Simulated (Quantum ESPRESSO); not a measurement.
The Zr L₃ edge of atom 1 in ZrS2 (P-3m1), with 6 S at 2.55 Å (octahedral, site symmetry -3m), was computed in 2 ways: full core hole (charged cell) and no core hole. Program and functional: Quantum ESPRESSO XSpectra, PBE, Lorentzian half width 0.79 eV up to 4 eV, rising linearly to 1.75 eV at 25 eV (not a setting of the program: the run's 0.4 eV curve was folded afterwards with a further Lorentzian); cells of 3 and 9 atoms (the run without a hole in the smaller).

Each run is counted from its own lowest empty level or Fermi level and scaled to a mean of 1 over its first 20 eV. (XSpectra's own axis starts at xe0, in the gap; it has been shifted.)

```
E (eV)  run 1  run 2
  -2.0   0.38   0.21
  -1.0   0.83   0.39
   0.0   2.43   0.90
   1.0   2.88   1.71
   2.0   2.44   2.37
   3.0   2.56   2.25
   4.0   1.90   2.18
   5.0   0.90   1.64
   6.0   0.58   0.94
   7.0   0.48   0.68
   8.0   0.50   0.66
   9.0   0.59   0.71
  10.0   0.68   0.79
  11.0   0.75   0.86
  12.0   0.71   0.81
  13.0   0.58   0.67
  14.0   0.48   0.53
  15.0   0.43   0.49
  16.0   0.42   0.48
  17.0   0.44   0.51
  18.0   0.44   0.49
  19.0   0.43   0.47
  20.0   0.44   0.47
  21.0   0.45   0.48
  22.0   0.46   0.47
  23.0   0.44   0.44
  24.0   0.43   0.43
  25.0   0.44   0.45
  26.0   0.46   0.47
  27.0   0.47   0.49
  28.0   0.48   0.49
  29.0   0.48   0.49
  30.0   0.48   0.49
  31.0   0.47   0.49
  32.0   0.47   0.48
```

Q: Which run is which?

Run 1: full core hole (charged cell) (area from −2 to 6 eV 14.5, main maxima 0.5 eV (3.26), 3.3 eV (2.63) and 11.2 eV (0.75)). Run 2: no core hole (area from −2 to 6 eV 12.1, main maxima 2.4 eV (2.57), 4.0 eV (2.18) and 11.1 eV (0.87)). With each curve scaled to its own mean, the area from −2 to 6 eV with the hole is 14.5 against 12.1, and the centre of weight from −1 to 20 eV moves by -1.1 eV: the hole pulls the absorber's empty states down.

Measured cost of this study's runs, whether or not they are used above (PBE, ZrS2, cutoff 47 Ry), all on 4 MPI ranks of Arm Neoverse V2, shared host:

| program | run | atoms | k-mesh | core hole | wall time |
| --- | --- | --- | --- | --- | --- |
| Quantum ESPRESSO's pw.x | SCF | 3 | 8×8×5 | – | 7.5 s |
| Quantum ESPRESSO's xspectra.x | absorption spectrum | 3 | 6×6×3 | – | 63 s |
| Quantum ESPRESSO's pw.x | SCF | 9 | 4×4×4 | FCH | 44 s |
| Quantum ESPRESSO's xspectra.x | absorption spectrum | 9 | 4×4×4 | FCH | 5 min |

Each time is that of one step. Some steps read the files of earlier runs, which need not all be listed here.

[Banner, clock and machine lines of the logs are left out without a mark of their own.]

[Logs are printed without paths, hosts, clocks, repeated set-up lines and the standing remarks that a program may print on its own settings, such as how far it seeks lower states.]

[Hosts, paths, dates, database ids (printed as entryN), source tags and the programs' standing remarks are cut or masked in the printed files.]

[Lists of maxima count a maximum above −3 eV only where it reaches 4 % of the highest in the window and stands out from its surroundings by 2 % of it (1.5 % where it reaches 55 %); shoulders and weaker maxima are passed over, and of the rest the first, up to two pre-edge ones and the few strongest are named.]

[This study's Quantum ESPRESSO runs used version 7.5.]
